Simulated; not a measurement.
# Charge state 0 of V_Al-H in Al2O3 (R-3c)

Wanted: the geometry of V_Al-H at charge 0 in Al2O3 (R-3c), and the states that it brings. We take a cell of 80 host atoms with 1 Al taken out and 1 H put in.

Main program and level: unnamed code; plane-wave PAW DFT, PBEsol; relaxation and single points of a defect supercell.

### Step 1. Set-up

The cell holds 80 atoms: 31 Al, 48 O and 1 H. Cell: a = 10.280 Å, b = 10.280 Å, c = 10.280 Å, α = 55.3°, β = 55.3°, γ = 55.3°. It derives from Al2O3 (space group R-3c). Nearest the centre at fractional (0.426, 0.426, 0.426): H80 at 0.87 Å, O25 at 1.86 Å, O19 at 1.86 Å, O48 at 1.86 Å, O17 at 1.97 Å, O24 at 1.97 Å, O46 at 1.97 Å, Al1 at 2.66 Å.

The host's dielectric constants go in as inputs: (3.30, 3.30, 3.26) for the electrons alone, (9.72, 9.72, 11.81) with the ions, computed on the host (DFPT, PBEsol).

The cell's shortest repeat is 9.5 Å.

Spin is on, and the cell's moment is fixed at 2 μB.

### Step 2. Relaxation, PBEsol

Each atom starts 0.05 Å or so off its site in a random direction. Forces are taken at one point at (¼, ¼, ¼). The moment is locked at 2 μB to get this spin state; other moments, where tried, are runs of their own.

Input file q0_M2.relax/input.yaml:

```yaml
crystal:
  lattice:
    - [4.77386743, 2.75619364, 8.67653806]
    - [-4.77386743, 2.75619364, 8.67653806]
    - [0.0, -5.51238729, 8.67653806]
  atoms:
    - { symbol: Al, position: [0.32396044, 0.32396044, 0.32396044] }
    - { symbol: Al, position: [0.07396044, 0.07396044, 0.07396044] }
    - { symbol: Al, position: [0.17603956, 0.17603956, 0.17603956] }
    - { symbol: O, position: [0.22207012, 0.02792988, 0.375] }
    - { symbol: O, position: [0.47207012, 0.125, 0.27792988] }
    - { symbol: O, position: [0.02792988, 0.375, 0.22207012] }
    - { symbol: O, position: [0.375, 0.22207012, 0.02792988] }
    - { symbol: O, position: [0.125, 0.27792988, 0.47207012] }
    - { symbol: O, position: [0.27792988, 0.47207012, 0.125] }
    - { symbol: Al, position: [0.32396044, 0.32396044, 0.82396044] }
    - { symbol: Al, position: [0.42603956, 0.42603956, 0.92603956] }
    - { symbol: Al, position: [0.07396044, 0.07396044, 0.57396044] }
    - { symbol: Al, position: [0.17603956, 0.17603956, 0.67603956] }
    - { symbol: O, position: [0.22207012, 0.02792988, 0.875] }
    - { symbol: O, position: [0.47207012, 0.125, 0.77792988] }
    - { symbol: O, position: [0.02792988, 0.375, 0.72207012] }
    - { symbol: O, position: [0.375, 0.22207012, 0.52792988] }
    - { symbol: O, position: [0.125, 0.27792988, 0.97207012] }
    - { symbol: O, position: [0.27792988, 0.47207012, 0.625] }
    - { symbol: Al, position: [0.32396044, 0.82396044, 0.32396044] }
    - { symbol: Al, position: [0.42603956, 0.92603956, 0.42603956] }
    - { symbol: Al, position: [0.07396044, 0.57396044, 0.07396044] }
    - { symbol: Al, position: [0.17603956, 0.67603956, 0.17603956] }
    - { symbol: O, position: [0.22207012, 0.52792988, 0.375] }
    - { symbol: O, position: [0.47207012, 0.625, 0.27792988] }
    - { symbol: O, position: [0.02792988, 0.875, 0.22207012] }
    - { symbol: O, position: [0.375, 0.72207012, 0.02792988] }
    - { symbol: O, position: [0.125, 0.77792988, 0.47207012] }
    - { symbol: O, position: [0.27792988, 0.97207012, 0.125] }
    - { symbol: Al, position: [0.32396044, 0.82396044, 0.82396044] }
    - { symbol: Al, position: [0.42603956, 0.92603956, 0.92603956] }
    - { symbol: Al, position: [0.07396044, 0.57396044, 0.57396044] }
    - { symbol: Al, position: [0.17603956, 0.67603956, 0.67603956] }
    - { symbol: O, position: [0.22207012, 0.52792988, 0.875] }
    - { symbol: O, position: [0.47207012, 0.625, 0.77792988] }
    - { symbol: O, position: [0.02792988, 0.875, 0.72207012] }
    - { symbol: O, position: [0.375, 0.72207012, 0.52792988] }
    - { symbol: O, position: [0.125, 0.77792988, 0.97207012] }
    - { symbol: O, position: [0.27792988, 0.97207012, 0.625] }
    - { symbol: Al, position: [0.82396044, 0.32396044, 0.32396044] }
    - { symbol: Al, position: [0.92603956, 0.42603956, 0.42603956] }
    - { symbol: Al, position: [0.57396044, 0.07396044, 0.07396044] }
    - { symbol: Al, position: [0.67603956, 0.17603956, 0.17603956] }
    - { symbol: O, position: [0.72207012, 0.02792988, 0.375] }
    - { symbol: O, position: [0.97207012, 0.125, 0.27792988] }
    - { symbol: O, position: [0.52792988, 0.375, 0.22207012] }
    - { symbol: O, position: [0.875, 0.22207012, 0.02792988] }
    - { symbol: O, position: [0.625, 0.27792988, 0.47207012] }
    - { symbol: O, position: [0.77792988, 0.47207012, 0.125] }
    - { symbol: Al, position: [0.82396044, 0.32396044, 0.82396044] }
    - { symbol: Al, position: [0.92603956, 0.42603956, 0.92603956] }
    - { symbol: Al, position: [0.57396044, 0.07396044, 0.57396044] }
    - { symbol: Al, position: [0.67603956, 0.17603956, 0.67603956] }
    - { symbol: O, position: [0.72207012, 0.02792988, 0.875] }
    - { symbol: O, position: [0.97207012, 0.125, 0.77792988] }
    - { symbol: O, position: [0.52792988, 0.375, 0.72207012] }
    - { symbol: O, position: [0.875, 0.22207012, 0.52792988] }
    - { symbol: O, position: [0.625, 0.27792988, 0.97207012] }
    - { symbol: O, position: [0.77792988, 0.47207012, 0.625] }
    - { symbol: Al, position: [0.82396044, 0.82396044, 0.32396044] }
    - { symbol: Al, position: [0.92603956, 0.92603956, 0.42603956] }
    - { symbol: Al, position: [0.57396044, 0.57396044, 0.07396044] }
    - { symbol: Al, position: [0.67603956, 0.67603956, 0.17603956] }
    - { symbol: O, position: [0.72207012, 0.52792988, 0.375] }
    - { symbol: O, position: [0.97207012, 0.625, 0.27792988] }
    - { symbol: O, position: [0.52792988, 0.875, 0.22207012] }
    - { symbol: O, position: [0.875, 0.72207012, 0.02792988] }
    - { symbol: O, position: [0.625, 0.77792988, 0.47207012] }
    - { symbol: O, position: [0.77792988, 0.97207012, 0.125] }
    - { symbol: Al, position: [0.82396044, 0.82396044, 0.82396044] }
    - { symbol: Al, position: [0.92603956, 0.92603956, 0.92603956] }
    - { symbol: Al, position: [0.57396044, 0.57396044, 0.57396044] }
    - { symbol: Al, position: [0.67603956, 0.67603956, 0.67603956] }
    - { symbol: O, position: [0.72207012, 0.52792988, 0.875] }
    - { symbol: O, position: [0.97207012, 0.625, 0.77792988] }
    - { symbol: O, position: [0.52792988, 0.875, 0.72207012] }
    - { symbol: O, position: [0.875, 0.72207012, 0.52792988] }
    - { symbol: O, position: [0.625, 0.77792988, 0.97207012] }
    - { symbol: O, position: [0.77792988, 0.97207012, 0.625] }
    - { symbol: H, position: [0.518791, 0.357068, 0.447435] }
  host:
    repeats: [2, 2, 2]
    atoms:
      - { symbol: Al, position: [0.64792089, 0.64792089, 0.64792089] }
      - { symbol: Al, position: [0.85207911, 0.85207911, 0.85207911] }
      # ... 8 more atoms of the perfect host
basis:
  ecutwfc: 420
  xc_grid: 2
hamiltonian:
  xc: pbesol
kpoints:
  mp_grid: { grid: [1, 1, 1], shift: [0.25, 0.25, 0.25] }
magnetization:
  spin_polarized: true
  initial_magnetization: 2
  spin_locking: { lock_magnetization: hard }
scf:
  occupations: { method: fixed }
  max_iter: 80
output:
  forces: true
  charged_corrections:
    epsilon: [3.3, 3.3, 3.26]
    static_epsilon: [9.72, 9.72, 11.81]
    defect_position: [0.426048, 0.426048, 0.426048]
relax:
  f_tol: 0.02
  max_steps: 80
  random_displacement: { amplitude: 0.05, seed: 6044 }
checkpoint:
  write: "../q0_M2.relax.run"
  compress: false
  write_wavefunctions: true
  write_every: 100000
```

Launch:

```bash
$ dft run input.yaml --threads 8 --pin off --max-ram 22609MiB --backend cpu --events-out ev --progress --plain --runs-dir out
```

Numbers of over 12 decimals in the logs are rounded to 6 here.

Output:

```text
[... repeated set-up lines and file paths are left out, and long positions are rounded to six places ...]
Engine: dft, aarch64-unknown-linux-gnu
Pseudopotentials: kind: paw
Pseudopotential: Al, paw, valence charge 3, recommended cutoff 420 eV (normal), Al.paw
Pseudopotential: O, paw, valence charge 6, recommended cutoff 420 eV (normal), O.paw
Pseudopotential: H, paw, valence charge 1, recommended cutoff 420 eV (normal), H.paw
Functional definition: PBEsol
  exchange = pbesol_x
  correlation = pbesol_c
Crystal: 80 atoms, lattice volume = 684.980 Å³
Basis set: ecut = 420 eV, 13367 PW (Γ), exchange–correlation on 144×144×144 points (8 copies of the dense FFT grid, shifted against one another)
Bands: 272, of which v1, the nominal top of the filled ones, is band 191 counted from 1 (190 counted from 0)
Symmetry: 1 space group operations
k-points: 1
Non-local potential: Al, projectors of the file, l = 0: 2, l = 1: 2, l = 2: 1
Non-local potential: O, projectors of the file, l = 0: 2, l = 1: 2, l = 2: 1
Non-local potential: H, projectors of the file, l = 0: 2, l = 1: 1
PAW form: soft (Blöchl's): semilocal exchange-correlation on the pseudo side does not see the compensation charge
PAW frozen core: Al, regenerated for the run's functional, and the local potential with it (the file was generated under x = pbe(κ = 0.804, μ = 0.219515), c = pbe(β = 0.066725))
PAW frozen core: O, regenerated for the run's functional, and the local potential with it (the file was generated under x = pbe(κ = 0.804, μ = 0.219515), c = pbe(β = 0.066725))
PAW one-centre angular grid: Al, 110 points (default); XC on 64 Gauss nodes
PAW one-centre angular grid: O, 110 points (default); XC on 64 Gauss nodes
PAW one-centre angular grid: H, 110 points (default); XC on 64 Gauss nodes
Initial density: superposition of atomic densities (chi_scale 0.1, normalization cell, long waves kept (reshape's long-wave potential 0.18 eV rms))
Starting moments: Σ|m| = 2 μB on 80 of 80 sites
Initial wavefunctions: pseudopotential atomic-orbital guess
Functional: x = pbesol(κ = 0.804, μ = 0.123457), c = pbesol(β = 0.046)
SCF iter   1: F=—  HF=-43335.762981 eV  |F-HF|=—  |Δ(HF+E_count)|=         —  Δρ=6.02e-2 (↑5.82e-2 ↓6.02e-2)  dr2=9.03e1  dr2_m=1.01e0  M=2.000 μB ∫|m|=2.031 μB  β_m=0.30  ethr=3.10e-3  ⟨swp⟩=5.0  Hψ=1642  notcnv=0  defer=156
preconditioner: auto → Resta (q_TF=auto, 2.475 Å⁻¹)  ε∞=3.3  [insulator: Δε(μ)=0.095 eV  Ē_g=18.142 eV  n_scr=174 (ndim 8)  ℏωp=27.7 eV  f_vac=0.000  ε∞_Penn≈3.3]
spin=Collinear: Resta preconditioning applied to the charge; magnetization (m = ρ↑ − ρ↓) channel mixes plain (no charge-response kernel on spin).
SCF iter   2: F=—  HF=-43315.976995 eV  |F-HF|=—  |Δ(HF+E_count)|=    1.98e1  Δρ=3.62e-2 (↑2.94e-2 ↓3.62e-2)  dr2=2.65e1  dr2_m=9.26e-1  M=2.000 μB ∫|m|=2.058 μB  β_m=0.42  ethr=3.10e-3  ⟨swp⟩=2.5  Hψ=927  notcnv=0  defer=158
SCF iter   3: F=—  HF=-43313.114415 eV  |F-HF|=—  |Δ(HF+E_count)|=    2.86e0  Δρ=4.18e-2 (↑1.75e-2 ↓4.18e-2)  dr2=2.22e1  dr2_m=1.62e0  M=2.000 μB ∫|m|=2.160 μB  β_m=0.35  ethr=3.10e-3  ⟨swp⟩=3.0  Hψ=967  notcnv=0  defer=158
SCF iter   4: F=—  HF=-43310.008970 eV  |F-HF|=—  |Δ(HF+E_count)|=    3.11e0  Δρ=2.25e-2 (↑1.16e-2 ↓2.25e-2)  dr2=5.77e0  dr2_m=5.28e-1  M=2.000 μB ∫|m|=2.140 μB  β_m=0.54  ethr=3.10e-3  ⟨swp⟩=2.5  Hψ=714  notcnv=0  defer=158
SCF iter   5: F=—  HF=-43310.584616 eV  |F-HF|=—  |Δ(HF+E_count)|=   5.76e-1  Δρ=2.90e-2 (↑7.95e-3 ↓2.90e-2)  dr2=9.63e0  dr2_m=9.55e-1  M=2.000 μB ∫|m|=2.185 μB  β_m=0.43  ethr=1.51e-3  ⟨swp⟩=2.0  Hψ=767  notcnv=0  defer=158
SCF iter   6: F=—  HF=-43309.953195 eV  |F-HF|=—  |Δ(HF+E_count)|=   6.31e-1  Δρ=2.11e-2 (↑3.58e-3 ↓2.11e-2)  dr2=5.08e0  dr2_m=5.71e-1  M=2.000 μB ∫|m|=2.180 μB  β_m=0.34  ethr=1.51e-3  ⟨swp⟩=2.0  Hψ=628  notcnv=0  defer=158
SCF iter   7: F=—  HF=-43309.688298 eV  |F-HF|=—  |Δ(HF+E_count)|=   2.65e-1  Δρ=1.73e-2 (↑1.98e-3 ↓1.73e-2)  dr2=3.17e0  dr2_m=4.09e-1  M=2.000 μB ∫|m|=2.170 μB  β_m=0.34  ethr=1.33e-3  ⟨swp⟩=1.5  Hψ=476  notcnv=0  defer=156
SCF iter   8: F=—  HF=-43309.556404 eV  |F-HF|=—  |Δ(HF+E_count)|=   1.32e-1  Δρ=1.84e-2 (↑1.10e-3 ↓1.84e-2)  dr2=3.03e0  dr2_m=5.11e-1  M=2.000 μB ∫|m|=2.186 μB  β_m=0.27  ethr=8.30e-4  ⟨swp⟩=1.5  Hψ=392  notcnv=0  defer=155
SCF iter   9: F=—  HF=-43309.464410 eV  |F-HF|=—  |Δ(HF+E_count)|=   9.20e-2  Δρ=5.35e-3 (↑1.01e-3 ↓5.35e-3)  dr2=2.11e-1  dr2_m=3.90e-2  M=2.000 μB ∫|m|=2.139 μB  β_m=0.33  ethr=7.94e-4  ⟨swp⟩=1.5  Hψ=562  notcnv=0  defer=156
SCF iter  10: F=—  HF=-43309.467710 eV  |F-HF|=—  |Δ(HF+E_count)|=   3.30e-3  Δρ=6.66e-3 (↑5.77e-4 ↓6.66e-3)  dr2=4.00e-1  dr2_m=6.92e-2  M=2.000 μB ∫|m|=2.141 μB  β_m=0.33  ethr=5.52e-5  ⟨swp⟩=2.0  Hψ=542  notcnv=0  defer=157
SCF iter  11: F=—  HF=-43309.480883 eV  |F-HF|=—  |Δ(HF+E_count)|=   1.32e-2  Δρ=8.40e-3 (↑6.58e-4 ↓8.40e-3)  dr2=6.86e-1  dr2_m=1.04e-1  M=2.000 μB ∫|m|=2.151 μB  β_m=0.33  ethr=5.52e-5  ⟨swp⟩=2.0  Hψ=683  notcnv=0  defer=158
SCF iter  12: F=—  HF=-43309.465151 eV  |F-HF|=—  |Δ(HF+E_count)|=   1.57e-2  Δρ=3.79e-3 (↑3.28e-4 ↓3.79e-3)  dr2=1.09e-1  dr2_m=2.20e-2  M=2.000 μB ∫|m|=2.149 μB  β_m=0.27  ethr=5.52e-5  ⟨swp⟩=2.0  Hψ=401  notcnv=0  defer=158
[...]
relax step   2: F+E_penalty+E_count = -43311.10918851 eV  Δ(F+E_penalty+E_count) = -1.647e0 eV  max|allowed force component| = 1.422e0 eV/Å  Δτ_max = 0.1210 Å  (14 SCF iters, dr2 threshold 1.00e-4 eV, accepted)
relax step   3: F+E_penalty+E_count = -43312.09544802 eV  Δ(F+E_penalty+E_count) = -9.863e-1 eV  max|allowed force component| = 7.235e-1 eV/Å  Δτ_max = 0.1977 Å  (20 SCF iters, dr2 threshold 1.00e-4 eV, accepted)
relax step   4: F+E_penalty+E_count = -43312.17423635 eV  Δ(F+E_penalty+E_count) = -7.879e-2 eV  max|allowed force component| = 2.218e0 eV/Å  Δτ_max = 0.1087 Å  (18 SCF iters, dr2 threshold 1.00e-4 eV, accepted)
relax step   5: F+E_penalty+E_count = -43312.25498479 eV  Δ(F+E_penalty+E_count) = -8.075e-2 eV  max|allowed force component| = 2.110e-1 eV/Å  Δτ_max = 0.0747 Å  (18 SCF iters, dr2 threshold 1.00e-4 eV, accepted)
relax step   6: F+E_penalty+E_count = -43312.06868755 eV  Δ(F+E_penalty+E_count) = +1.863e-1 eV  max|allowed force component| = 6.349e-1 eV/Å  Δτ_max = 0.0799 Å  (16 SCF iters, dr2 threshold 2.78e-6 eV, rejected (line search))
relax step   7: F+E_penalty+E_count = -43312.26330893 eV  Δ(F+E_penalty+E_count) = -8.324e-3 eV  max|allowed force component| = 6.309e-2 eV/Å  Δτ_max = 0.0400 Å  (21 SCF iters, accepted)
relax step   8: F+E_penalty+E_count = -43312.26580591 eV  Δ(F+E_penalty+E_count) = -2.497e-3 eV  max|allowed force component| = 5.434e-2 eV/Å  Δτ_max = 0.0114 Å  (18 SCF iters, accepted)
relax step   9: F+E_penalty+E_count = -43312.26722568 eV  Δ(F+E_penalty+E_count) = -1.420e-3 eV  max|allowed force component| = 2.965e-2 eV/Å  Δτ_max = 0.0112 Å  (18 SCF iters, accepted)
relax step  10: F+E_penalty+E_count = -43312.26746960 eV  Δ(F+E_penalty+E_count) = -2.439e-4 eV  max|allowed force component| = 3.066e-2 eV/Å  Δτ_max = 0.0163 Å  (15 SCF iters, accepted)
[...]
relax step  11: F+E_penalty+E_count = -43312.26793264 eV  Δ(F+E_penalty+E_count) = -4.630e-4 eV  max|allowed force component| = 1.843e-2 eV/Å  Δτ_max = 0.0065 Å  (16 SCF iters, accepted)
NSCF: frozen V_eff on 1 k-points
the band table was solved once a step of the walk had ended and its energy, with any forces and stress, was formed, with the checks that follow a solve (2862 applications of the Hamiltonian). They found nothing against the state; [...]
SCF converged after 16 iterations
Stability checked in part: among states of this total moment the steps that led to this state did not find it unstable. No probe was made; neither looks for a lower state of another moment (fixed_total_moment; see scf.lower_state_search)
Magnetization: 2.0000 μB (192.0000 up, 190.0000 down)
Absolute magnetization: 2.1592 μB (∫|ρ↑−ρ↓|, with the PAW one-centre terms)
Spin contamination: 0.0033 ħ² per cell (⟨S²⟩ above its minimum at these occupations)
Per-site moments (μB) at R_I (Å): [(-0.00183301, 0.776243), (-0.000179788, 0.765936), (-6.153650296733281e-5, 0.765330), [... 77 left out ...]
Free energy (F): -43312.267933 eV
Harris-Foulkes:  -43312.267933 eV  (|F-HF|=8.95e-10)
Internal energy: -43312.267933 eV  (E = F + TS)
E sigma→0 (E₀):  -43312.267933 eV
Fermi energy:    7.549949 (↑ 7.279488, ↓ 7.549949) eV
--- Per-component energies (eV) ---
  E_band       = 361.629415
  E_kinetic    = 9401.716986
  E_local      = -15991.126410  (includes V_loc(G=0)·N_el)
  E_nonlocal   = 2607.574737
  E_hartree    = 5858.589886
  E_xc         = -4808.918613
  E_vxc        = -5513.389638  (∫ρ·V_xc dr)
  E_paw        = -21439.361642  (= ΣΔE_a)
  E_vpaw       = -1860.445946  (= ΣTr[D̂ρ^β])
  E_aug_tail   = 0.119813  (compensation charges beyond the density's cutoff)
  E_ewald      = -18943.149819
  E_core_change = 2.287129  (= ΣΔE_core)
  E_smearing   = -0.000000  (= −TS)
  E_closure    = -0.000000  (closes the sum)
  Σ components = -43312.267933   (vs F -43312.267933, Δ=0.00e0)
--- Forces (eV/Å), atoms counted from 1 ---
  atom   1  Al     0.00518658     0.00449068     0.00080066
  atom   2  Al     0.00182648    -0.00049635    -0.00370318
  [... 14 atoms left out ...]
  atom  17  O      0.00631229    -0.00460974     0.00374113
  [... 1 atom left out ...]
  atom  19  O     -0.00106639     0.00346560    -0.00013819
  [... 4 atoms left out ...]
  atom  24  O     -0.00288837    -0.00569433     0.00585940
  atom  25  O      0.00043999     0.00242815     0.00428139
  [... 6 atoms left out ...]
  atom  32  Al     0.00270027     0.00427841     0.00105706
  [... 13 atoms left out ...]
  atom  46  O     -0.00299584    -0.00133559     0.00110325
  [... 1 atom left out ...]
  atom  48  O     -0.00104261    -0.01842815    -0.01686503
  [... 13 atoms left out ...]
  atom  62  Al    -0.00917714    -0.00252722    -0.00618384
  [... 17 atoms left out ...]
  atom  80  H      0.00076984     0.00555110     0.00200137
  max |Σ_I F_I| component: 6.75e-6 eV/Å
--- Band table (eV) ---
  k-point 0 ↑: bands = ["-11.8992", "-11.5196", "-11.1744", "-10.8365", [... 264 left out ...] "20.4238", "20.4400", "20.4758", "20.5084"]
  k-point 0 ↓: bands = ["-11.8738", "-11.5001", "-11.1388", "-10.8105", [... 264 left out ...] "20.4377", "20.4556", "20.4890", "20.5223"]
--- Relaxed structure (11 steps of the walk, 10 accepted, 0 SCFs on fresh bases) ---
  F+E_penalty+E_count = -43312.26793264 eV   max|allowed force component| = 1.843e-2 eV/Å
  atoms:
    - { symbol: Al, position: [0.329747, 0.326418, 0.327156] }
    - { symbol: Al, position: [0.074041, 0.073232, 0.073929] }
    [... 14 atoms left out ...]
    - { symbol: O, position: [0.374028, 0.205646, 0.530005] }
    [... 1 atom left out ...]
    - { symbol: O, position: [0.267252, 0.474189, 0.636262] }
    [... 4 atoms left out ...]
    - { symbol: O, position: [0.210239, 0.529917, 0.369930] }
    - { symbol: O, position: [0.475281, 0.636747, 0.265273] }
    [... 6 atoms left out ...]
    - { symbol: Al, position: [0.086565, 0.568894, 0.567306] }
    [... 13 atoms left out ...]
    - { symbol: O, position: [0.531132, 0.370344, 0.208290] }
    [... 1 atom left out ...]
    - { symbol: O, position: [0.628953, 0.276799, 0.469943] }
    [... 13 atoms left out ...]
    - { symbol: Al, position: [0.569862, 0.567195, 0.084657] }
    [... 17 atoms left out ...]
    - { symbol: H, position: [0.526372, 0.380748, 0.459073] }
```

It took 2.9 min on 8 threads of Arm Neoverse V2, shared host; peak memory 2.4 GiB; 22 min of CPU time.

The steps of the relaxation:

```
step  energy less that of the first step (eV)  largest force component (eV/Å)
   1                                   0.0000                          2.1528
   2                                  -1.6469                          1.4219
   3                                  -2.6332                          0.7235
   4                                  -2.7119                          2.2180
   5                                  -2.7927                          0.2110
   6                                  -2.6064                          0.6349
   7                                  -2.8010                          0.0631
   8                                  -2.8035                          0.0543
   9                                  -2.8049                          0.0296
  10                                  -2.8052                          0.0307
  11                                  -2.8056                          0.0184
```

Relaxation step 6 was tried and not accepted.

The atoms that moved most (Å, from the sites as typed, ahead of the random displacement, the mean shift of all atoms taken out):

```
atom      dx      dy      dz  length
 H80  -0.082   0.021   0.377   0.386
 O17   0.069  -0.060  -0.128   0.158
 O46   0.033   0.071  -0.128   0.150
 O24  -0.071   0.000  -0.125   0.144
 O25  -0.045   0.110   0.024   0.122
 O19  -0.066  -0.086   0.028   0.112
 Al1   0.011   0.004   0.104   0.104
Al32   0.080   0.057   0.012   0.099
```

The largest force component ends at 0.0184 eV/Å, within the tolerance of 0.02 eV/Å. The energy fell by 2.81 eV, counted from the randomly displaced start.

Neighbours of the ideal centre at the end:

```
atom  distance (Å)
 H80         1.033
 O48         1.885
 O19         1.966
 O25         1.976
 O24         2.111
 O46         2.124
 O17         2.130
 Al1         2.558
```

Neighbours of the added atoms: H80: O48 0.99, O25 2.20, O19 2.21 Å.

[end of part 1 of 2]

[Logs are printed without paths, hosts, clocks, repeated set-up lines and the standing remarks that a program may print on its own settings, such as how far it seeks lower states.]

[Hosts, paths, dates, database ids (printed as entryN), source tags and the programs' standing remarks are cut or masked in the printed files.]

[A defect's name tells the site on which it was built; relaxed atoms can leave that site.]

[For some hosts the program warned that the k-mesh of the response run may be too coarse for force constants and the static dielectric constant; such warnings are not shown here.]
